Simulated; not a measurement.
# Magnetic state of CuH4Cl2O2 (Eriochalcite) from several starts, part 3 of 4

Wanted: the moments of CuH4Cl2O2 (Eriochalcite) and the energy of each order that was tried.

Plane-wave spin-polarised DFT; first run at PBEsol with U = 6 eV on Cu d; each input names its own settings.

So far, largest site moment (μB): step 2 (run 1 (ferro ++)) 0.636; step 3 (order 2, typed as antiferro q=(0,1/2,0) +−+−) 0.635; step 4 (run 3 (antiferro +−)) 0.636; step 5 (start 4: antiferro q=(0,0,1/2) +−+−) 0.635.

### 6. Start 5: antiferro q=(0,1/2,0) +−−+

Level of this step: PBEsol with U = 6 eV on Cu d; plane-wave spin-polarised DFT, collinear, default PAW files, self-consistent single point.

To compare like with like, the orbital state of the lowest run so far is carried over.

The cell is doubled to 36 atoms to hold this order.

File input.yaml:

```yaml
crystal:
  lattice:
    - [8.056, 0.0, 0.0]
    - [0.0, 7.456, 0.0]
    - [0.0, 0.0, 7.395]
  atoms:
    - { symbol: Cu, position: [0.0, 0.0, 0.0], spin: 1.0 }
    - { symbol: Cu, position: [0.0, 0.5, 0.0], spin: -1.0 }
    - { symbol: Cu, position: [0.5, 0.0, 0.5], spin: -1.0 }
    - { symbol: Cu, position: [0.5, 0.5, 0.5], spin: 1.0 }
    - { symbol: H, position: [0.3065, 0.06475, 0.0822] }
    - { symbol: H, position: [0.3065, 0.56475, 0.0822] }
    - { symbol: H, position: [0.1935, 0.06475, 0.4178] }
    - { symbol: H, position: [0.1935, 0.56475, 0.4178] }
    - { symbol: H, position: [0.1935, 0.43525, 0.5822] }
    - { symbol: H, position: [0.1935, 0.93525, 0.5822] }
    - { symbol: H, position: [0.3065, 0.43525, 0.9178] }
    - { symbol: H, position: [0.3065, 0.93525, 0.9178] }
    - { symbol: H, position: [0.6935, 0.43525, 0.9178] }
    - { symbol: H, position: [0.6935, 0.93525, 0.9178] }
    - { symbol: H, position: [0.8065, 0.43525, 0.5822] }
    - { symbol: H, position: [0.8065, 0.93525, 0.5822] }
    - { symbol: H, position: [0.8065, 0.06475, 0.4178] }
    - { symbol: H, position: [0.8065, 0.56475, 0.4178] }
    - { symbol: H, position: [0.6935, 0.06475, 0.0822] }
    - { symbol: H, position: [0.6935, 0.56475, 0.0822] }
    - { symbol: Cl, position: [0.0, 0.1902, 0.2402] }
    - { symbol: Cl, position: [0.0, 0.6902, 0.2402] }
    - { symbol: Cl, position: [0.5, 0.1902, 0.2598] }
    - { symbol: Cl, position: [0.5, 0.6902, 0.2598] }
    - { symbol: Cl, position: [0.5, 0.3098, 0.7402] }
    - { symbol: Cl, position: [0.5, 0.8098, 0.7402] }
    - { symbol: Cl, position: [0.0, 0.3098, 0.7598] }
    - { symbol: Cl, position: [0.0, 0.8098, 0.7598] }
    - { symbol: O, position: [0.239, 0.0, 0.0] }
    - { symbol: O, position: [0.239, 0.5, 0.0] }
    - { symbol: O, position: [0.261, 0.0, 0.5] }
    - { symbol: O, position: [0.261, 0.5, 0.5] }
    - { symbol: O, position: [0.761, 0.0, 0.0] }
    - { symbol: O, position: [0.761, 0.5, 0.0] }
    - { symbol: O, position: [0.739, 0.0, 0.5] }
    - { symbol: O, position: [0.739, 0.5, 0.5] }
magnetization:
  spin_polarized: true
kpoints:
  mp_grid: { grid: [4, 4, 4] }
hamiltonian:
  xc: pbesol
  hubbard:
    occupation_matrices:
      a0_more:
        matrix:
          - [0.9964, 0.0, 0.0, 0.0028, 0.0]
          - [0.0, 0.9972, 0.0, 0.0, 0.0003]
          - [0.0, 0.0, 0.9941, 0.0017, 0.0]
          - [0.0028, 0.0, 0.0017, 0.9923, 0.0]
          - [0.0, 0.0003, 0.0, 0.0, 0.9972]
      a0_less:
        matrix:
          - [0.8246, 0.0, 0.131, 0.2346, 0.0]
          - [0.0, 0.9974, 0.0, 0.0, 0.0005]
          - [0.131, 0.0, 0.8938, -0.1747, 0.0]
          - [0.2346, 0.0, -0.1747, 0.6796, 0.0]
          - [0.0, 0.0005, 0.0, 0.0, 0.9975]
      a1_more:
        matrix:
          - [0.9964, 0.0, 0.0, 0.0028, 0.0]
          - [0.0, 0.9972, 0.0, 0.0, -0.0003]
          - [0.0, 0.0, 0.9941, -0.0017, 0.0]
          - [0.0028, 0.0, -0.0017, 0.9923, 0.0]
          - [0.0, -0.0003, 0.0, 0.0, 0.9972]
      a1_less:
        matrix:
          - [0.8246, 0.0, -0.131, 0.2346, 0.0]
          - [0.0, 0.9974, 0.0, 0.0, -0.0005]
          - [-0.131, 0.0, 0.8938, 0.1747, 0.0]
          - [0.2346, 0.0, 0.1747, 0.6796, 0.0]
          - [0.0, -0.0005, 0.0, 0.0, 0.9975]
    sites:
      - { site: 0, l: d, u_eff: 6.0, starting_ns: [{ spin: up, occupation_matrix: a0_more }, { spin: down, occupation_matrix: a0_less }] }
      - { site: 1, l: d, u_eff: 6.0, starting_ns: [{ spin: up, occupation_matrix: a0_less }, { spin: down, occupation_matrix: a0_more }] }
      - { site: 2, l: d, u_eff: 6.0, starting_ns: [{ spin: up, occupation_matrix: a1_less }, { spin: down, occupation_matrix: a1_more }] }
      - { site: 3, l: d, u_eff: 6.0, starting_ns: [{ spin: up, occupation_matrix: a1_more }, { spin: down, occupation_matrix: a1_less }] }
    projectors: ortho-atomic
scf:
  occupations: { method: fermi_dirac, width: 0.05 }
  lower_state_search: "off"
checkpoint:
  write: ground.run
  compress: false
  write_wavefunctions: false
  write_every: 100000
```

The run is started by

```
$ dft run input.yaml --threads 32 --pin off --max-ram 92160MiB --backend cuda --events-out ev --progress --plain --runs-dir out --max-vram 78GiB
```

Numbers of over 12 decimals in the logs are rounded to 6 here.

The log of the run:

```text
[...]
Crystal: 36 atoms, lattice volume = 444.185 Å³
Basis set: ecut = 420 eV, 8715 PW (Γ)
Bands: 136, of which v1, the nominal top of the filled ones, is band 98 counted from 1 (97 counted from 0)
Symmetry: 8 space group operations
[...]
k-points: 27 of 64
[...]
Starting moments: Σ|m| = 4 μB on 4 of 36 sites
[...]
Free energy (F): -39584.785229 eV
[...]
Internal energy: -39584.785228 eV  (E = F + TS)
E sigma→0 (E₀):  -39584.785229 eV
Entropy (-TS):   -0.000000 eV (-0.000 meV/atom)
Fermi energy:    2.442121 eV
[...]
--- Specified on-site occupations, and those of the state reported ---
  electrons in the specified blocks: 37.4804 specified, 37.4826 found
[...]
Occupation matrices written to <dir>
[key lines of the parts left out:]
SCF converged after 16 iterations
Magnetization: 0.0000 μB (98.0000 up, 98.0000 down)
```

Elapsed: 3.3 s, on 1 × NVIDIA GB200 with 32 threads of Arm Neoverse V2, shared host; peak memory 1.5 GiB.

The run ends antiferromagnetic, with moments up to 0.635 μB, 0.146 meV an atom below the first run in free energy.

### 7. Start 6: antiferro q=(0,1/2,0) +−+−

The same order again, its shells started from the orbital state of the lowest run.

Changes to input.yaml since step 6:

```diff
@@ -8,4 +8,4 @@
     - { symbol: Cu, position: [0.0, 0.5, 0.0], spin: -1.0 }
-    - { symbol: Cu, position: [0.5, 0.0, 0.5], spin: -1.0 }
-    - { symbol: Cu, position: [0.5, 0.5, 0.5], spin: 1.0 }
+    - { symbol: Cu, position: [0.5, 0.0, 0.5], spin: 1.0 }
+    - { symbol: Cu, position: [0.5, 0.5, 0.5], spin: -1.0 }
     - { symbol: H, position: [0.3065, 0.06475, 0.0822] }
@@ -54,11 +54,11 @@
           - [0.0, 0.9972, 0.0, 0.0, 0.0003]
-          - [0.0, 0.0, 0.9941, 0.0017, 0.0]
-          - [0.0028, 0.0, 0.0017, 0.9923, 0.0]
-          - [0.0, 0.0003, 0.0, 0.0, 0.9972]
+          - [0.0, 0.0, 0.9941, 0.0016, 0.0]
+          - [0.0028, 0.0, 0.0016, 0.9923, 0.0]
+          - [0.0, 0.0003, 0.0, 0.0, 0.9973]
       a0_less:
         matrix:
-          - [0.8246, 0.0, 0.131, 0.2346, 0.0]
+          - [0.8251, 0.0, 0.1309, 0.2342, 0.0]
           - [0.0, 0.9974, 0.0, 0.0, 0.0005]
-          - [0.131, 0.0, 0.8938, -0.1747, 0.0]
-          - [0.2346, 0.0, -0.1747, 0.6796, 0.0]
+          - [0.1309, 0.0, 0.8934, -0.1749, 0.0]
+          - [0.2342, 0.0, -0.1749, 0.6795, 0.0]
           - [0.0, 0.0005, 0.0, 0.0, 0.9975]
@@ -68,11 +68,11 @@
           - [0.0, 0.9972, 0.0, 0.0, -0.0003]
-          - [0.0, 0.0, 0.9941, -0.0017, 0.0]
-          - [0.0028, 0.0, -0.0017, 0.9923, 0.0]
-          - [0.0, -0.0003, 0.0, 0.0, 0.9972]
+          - [0.0, 0.0, 0.9941, -0.0016, 0.0]
+          - [0.0028, 0.0, -0.0016, 0.9923, 0.0]
+          - [0.0, -0.0003, 0.0, 0.0, 0.9973]
       a1_less:
         matrix:
-          - [0.8246, 0.0, -0.131, 0.2346, 0.0]
+          - [0.8251, 0.0, -0.1309, 0.2342, 0.0]
           - [0.0, 0.9974, 0.0, 0.0, -0.0005]
-          - [-0.131, 0.0, 0.8938, 0.1747, 0.0]
-          - [0.2346, 0.0, 0.1747, 0.6796, 0.0]
+          - [-0.1309, 0.0, 0.8934, 0.1749, 0.0]
+          - [0.2342, 0.0, 0.1749, 0.6795, 0.0]
           - [0.0, -0.0005, 0.0, 0.0, 0.9975]
@@ -81,4 +81,4 @@
       - { site: 1, l: d, u_eff: 6.0, starting_ns: [{ spin: up, occupation_matrix: a0_less }, { spin: down, occupation_matrix: a0_more }] }
-      - { site: 2, l: d, u_eff: 6.0, starting_ns: [{ spin: up, occupation_matrix: a1_less }, { spin: down, occupation_matrix: a1_more }] }
-      - { site: 3, l: d, u_eff: 6.0, starting_ns: [{ spin: up, occupation_matrix: a1_more }, { spin: down, occupation_matrix: a1_less }] }
+      - { site: 2, l: d, u_eff: 6.0, starting_ns: [{ spin: up, occupation_matrix: a1_more }, { spin: down, occupation_matrix: a1_less }] }
+      - { site: 3, l: d, u_eff: 6.0, starting_ns: [{ spin: up, occupation_matrix: a1_less }, { spin: down, occupation_matrix: a1_more }] }
     projectors: ortho-atomic
```

The log of the run:

```text
[...]
Crystal: 36 atoms, lattice volume = 444.185 Å³
Basis set: ecut = 420 eV, 8715 PW (Γ)
Bands: 136, of which v1, the nominal top of the filled ones, is band 98 counted from 1 (97 counted from 0)
Symmetry: 8 space group operations
[...]
k-points: 27 of 64
[...]
Starting moments: Σ|m| = 4 μB on 4 of 36 sites
[...]
Free energy (F): -39584.784845 eV
[...]
Internal energy: -39584.784845 eV  (E = F + TS)
E sigma→0 (E₀):  -39584.784845 eV
Entropy (-TS):   -0.000000 eV (-0.000 meV/atom)
Fermi energy:    2.418436 eV
[...]
--- Specified on-site occupations, and those of the state reported ---
  electrons in the specified blocks: 37.4808 specified, 37.4819 found
[...]
Occupation matrices written to <dir>
[key lines of the parts left out:]
SCF converged after 16 iterations
Magnetization: 0.0000 μB (98.0000 up, 98.0000 down)
```

Run time: 2.7 s. Hardware: 1 × NVIDIA GB200 with 32 threads; peak memory 1.5 GiB; 32 s of CPU time.

The run ends antiferromagnetic, with moments up to 0.635 μB, 0.135 meV an atom below the first run in free energy.

It ends on the same state as the earlier run of this order.

### 8. Order 7, typed as antiferro q=(0,0,1/2) +−+−

An open shell under U can end in several orbital states, so this order is run again from the occupation matrices of the lowest run so far.

input.yaml, the sections that differ from step 7:

```yaml
crystal:
  lattice:
    - [8.056, 0.0, 0.0]
    - [0.0, 3.728, 0.0]
    - [0.0, 0.0, 14.79]
  atoms:
    - { symbol: Cu, position: [0.0, 0.0, 0.0], spin: 1.0 }
    - { symbol: Cu, position: [0.0, 0.0, 0.5], spin: -1.0 }
    - { symbol: Cu, position: [0.5, 0.0, 0.25], spin: 1.0 }
    - { symbol: Cu, position: [0.5, 0.0, 0.75], spin: -1.0 }
    - { symbol: H, position: [0.3065, 0.1295, 0.0411] }
    - { symbol: H, position: [0.3065, 0.1295, 0.5411] }
    - { symbol: H, position: [0.1935, 0.1295, 0.2089] }
    - { symbol: H, position: [0.1935, 0.1295, 0.7089] }
    - { symbol: H, position: [0.1935, 0.8705, 0.2911] }
    - { symbol: H, position: [0.1935, 0.8705, 0.7911] }
    - { symbol: H, position: [0.3065, 0.8705, 0.4589] }
    - { symbol: H, position: [0.3065, 0.8705, 0.9589] }
    - { symbol: H, position: [0.6935, 0.8705, 0.4589] }
    - { symbol: H, position: [0.6935, 0.8705, 0.9589] }
    - { symbol: H, position: [0.8065, 0.8705, 0.2911] }
    - { symbol: H, position: [0.8065, 0.8705, 0.7911] }
    - { symbol: H, position: [0.8065, 0.1295, 0.2089] }
    - { symbol: H, position: [0.8065, 0.1295, 0.7089] }
    - { symbol: H, position: [0.6935, 0.1295, 0.0411] }
    - { symbol: H, position: [0.6935, 0.1295, 0.5411] }
    - { symbol: Cl, position: [0.0, 0.3804, 0.1201] }
    - { symbol: Cl, position: [0.0, 0.3804, 0.6201] }
    - { symbol: Cl, position: [0.5, 0.3804, 0.1299] }
    - { symbol: Cl, position: [0.5, 0.3804, 0.6299] }
    - { symbol: Cl, position: [0.5, 0.6196, 0.3701] }
    - { symbol: Cl, position: [0.5, 0.6196, 0.8701] }
    - { symbol: Cl, position: [0.0, 0.6196, 0.3799] }
    - { symbol: Cl, position: [0.0, 0.6196, 0.8799] }
    - { symbol: O, position: [0.239, 0.0, 0.0] }
    - { symbol: O, position: [0.239, 0.0, 0.5] }
    - { symbol: O, position: [0.261, 0.0, 0.25] }
    - { symbol: O, position: [0.261, 0.0, 0.75] }
    - { symbol: O, position: [0.761, 0.0, 0.0] }
    - { symbol: O, position: [0.761, 0.0, 0.5] }
    - { symbol: O, position: [0.739, 0.0, 0.25] }
    - { symbol: O, position: [0.739, 0.0, 0.75] }
kpoints:
  mp_grid: { grid: [4, 8, 2] }
# magnetization, hamiltonian, scf, checkpoint: as in step 7
```

The log of the run:

```text
[...]
Crystal: 36 atoms, lattice volume = 444.185 Å³
Basis set: ecut = 420 eV, 8675 PW (Γ)
Bands: 136, of which v1, the nominal top of the filled ones, is band 98 counted from 1 (97 counted from 0)
Symmetry: 4 space group operations
[...]
k-points: 30 of 64 (time reversal used)
[...]
Free energy (F): -39584.783885 eV
[...]
Internal energy: -39584.783885 eV  (E = F + TS)
E sigma→0 (E₀):  -39584.783885 eV
Entropy (-TS):   -0.000000 eV (-0.000 meV/atom)
Fermi energy:    2.438529 eV
[...]
--- Specified on-site occupations, and those of the state reported ---
  electrons in the specified blocks: 37.4808 specified, 37.4815 found
[...]
Occupation matrices written to <dir>
[key lines of the parts left out:]
SCF converged after 16 iterations
Magnetization: 0.0000 μB (98.0000 up, 98.0000 down)
```

It took 3.8 s on 1 × NVIDIA GB200 with 32 threads; peak memory 1.6 GiB; 35 s of CPU time.

The run ends antiferromagnetic, with moments up to 0.635 μB, 0.109 meV an atom below the first run in free energy.

It ends on the same state as the earlier run of this order.

### 9. Start 8: ferro ++

The same order again, its shells started from the orbital state of the lowest run.

File input.yaml:

```yaml
crystal:
  lattice:
    - [8.056, 0.0, 0.0]
    - [0.0, 3.728, 0.0]
    - [0.0, 0.0, 7.395]
  atoms:
    - { symbol: Cu, position: [0.0, 0.0, 0.0], spin: 1.0 }
    - { symbol: Cu, position: [0.5, 0.0, 0.5], spin: 1.0 }
    - { symbol: H, position: [0.3065, 0.1295, 0.0822] }
    - { symbol: H, position: [0.1935, 0.1295, 0.4178] }
    - { symbol: H, position: [0.1935, 0.8705, 0.5822] }
    - { symbol: H, position: [0.3065, 0.8705, 0.9178] }
    - { symbol: H, position: [0.6935, 0.8705, 0.9178] }
    - { symbol: H, position: [0.8065, 0.8705, 0.5822] }
    - { symbol: H, position: [0.8065, 0.1295, 0.4178] }
    - { symbol: H, position: [0.6935, 0.1295, 0.0822] }
    - { symbol: Cl, position: [0.0, 0.3804, 0.2402] }
    - { symbol: Cl, position: [0.5, 0.3804, 0.2598] }
    - { symbol: Cl, position: [0.5, 0.6196, 0.7402] }
    - { symbol: Cl, position: [0.0, 0.6196, 0.7598] }
    - { symbol: O, position: [0.239, 0.0, 0.0] }
    - { symbol: O, position: [0.261, 0.0, 0.5] }
    - { symbol: O, position: [0.761, 0.0, 0.0] }
    - { symbol: O, position: [0.739, 0.0, 0.5] }
magnetization:
  spin_polarized: true
kpoints:
  mp_grid: { grid: [4, 8, 4] }
hamiltonian:
  xc: pbesol
  hubbard:
    occupation_matrices:
      a0_more:
        matrix:
          - [0.9964, 0.0, 0.0, 0.0028, 0.0]
          - [0.0, 0.9972, 0.0, 0.0, 0.0003]
          - [0.0, 0.0, 0.9941, 0.0016, 0.0]
          - [0.0028, 0.0, 0.0016, 0.9923, 0.0]
          - [0.0, 0.0003, 0.0, 0.0, 0.9973]
      a0_less:
        matrix:
          - [0.8251, 0.0, 0.1309, 0.2342, 0.0]
          - [0.0, 0.9974, 0.0, 0.0, 0.0005]
          - [0.1309, 0.0, 0.8934, -0.1749, 0.0]
          - [0.2342, 0.0, -0.1749, 0.6795, 0.0]
          - [0.0, 0.0005, 0.0, 0.0, 0.9975]
      a1_more:
        matrix:
          - [0.9964, 0.0, 0.0, 0.0028, 0.0]
          - [0.0, 0.9972, 0.0, 0.0, -0.0003]
          - [0.0, 0.0, 0.9941, -0.0016, 0.0]
          - [0.0028, 0.0, -0.0016, 0.9923, 0.0]
          - [0.0, -0.0003, 0.0, 0.0, 0.9973]
      a1_less:
        matrix:
          - [0.8251, 0.0, -0.1309, 0.2342, 0.0]
          - [0.0, 0.9974, 0.0, 0.0, -0.0005]
          - [-0.1309, 0.0, 0.8934, 0.1749, 0.0]
          - [0.2342, 0.0, 0.1749, 0.6795, 0.0]
          - [0.0, -0.0005, 0.0, 0.0, 0.9975]
    sites:
      - { site: 0, l: d, u_eff: 6.0, starting_ns: [{ spin: up, occupation_matrix: a0_more }, { spin: down, occupation_matrix: a0_less }] }
      - { site: 1, l: d, u_eff: 6.0, starting_ns: [{ spin: up, occupation_matrix: a1_more }, { spin: down, occupation_matrix: a1_less }] }
    projectors: ortho-atomic
scf:
  occupations: { method: fermi_dirac, width: 0.05 }
  lower_state_search: "off"
checkpoint:
  write: ground.run
  compress: false
  write_wavefunctions: false
  write_every: 100000
```

The log of the run:

```text
[...]
GPU FFT provider: cuFFT
GPU libraries: cuBLAS 13.8.1, cuFFT 12.4.0, cuSOLVER 12.3.2
[...]
Crystal: 18 atoms, lattice volume = 222.092 Å³
Basis set: ecut = 420 eV, 4331 PW (Γ)
Bands: 68, of which v1, the nominal top of the filled ones, is band 49 counted from 1 (48 counted from 0)
Symmetry: 8 space group operations
[...]
k-points: 45 of 128
[...]
Free energy (F): -19792.389986 eV
[...]
Internal energy: -19792.389985 eV  (E = F + TS)
E sigma→0 (E₀):  -19792.389985 eV
Entropy (-TS):   -0.000000 eV (-0.000 meV/atom)
Fermi energy:    2.429675 eV
[...]
--- Specified on-site occupations, and those of the state reported ---
  electrons in the specified blocks: 18.7404 specified, 18.7397 found
[...]
Occupation matrices written to <dir>
[key lines of the parts left out:]
SCF converged after 16 iterations
Magnetization: 2.0000 μB (50.0000 up, 48.0000 down)
```

It took 3.4 s on 1 × NVIDIA GB200 with 32 threads; peak memory 1.1 GiB; 24 s of CPU time.

The run ends ferromagnetic, with moments up to 0.636 μB.

It ends on the same state as the earlier run of this order.

(Continued in part 4 of 4.)

[Logs and program files are shortened in this print: banners, set-up blocks, solver, clock and traceback lines can be left out without a mark of their own.]

[Logs are printed without paths, hosts, clocks, repeated set-up lines and the standing remarks that a program may print on its own settings, such as how far it seeks lower states.]

[Hosts, paths, dates, database ids (printed as entryN), source tags and the programs' standing remarks are cut or masked in the printed files.]

[Where a cell is said to come from a database of computed structures, the database is the Materials Project.]
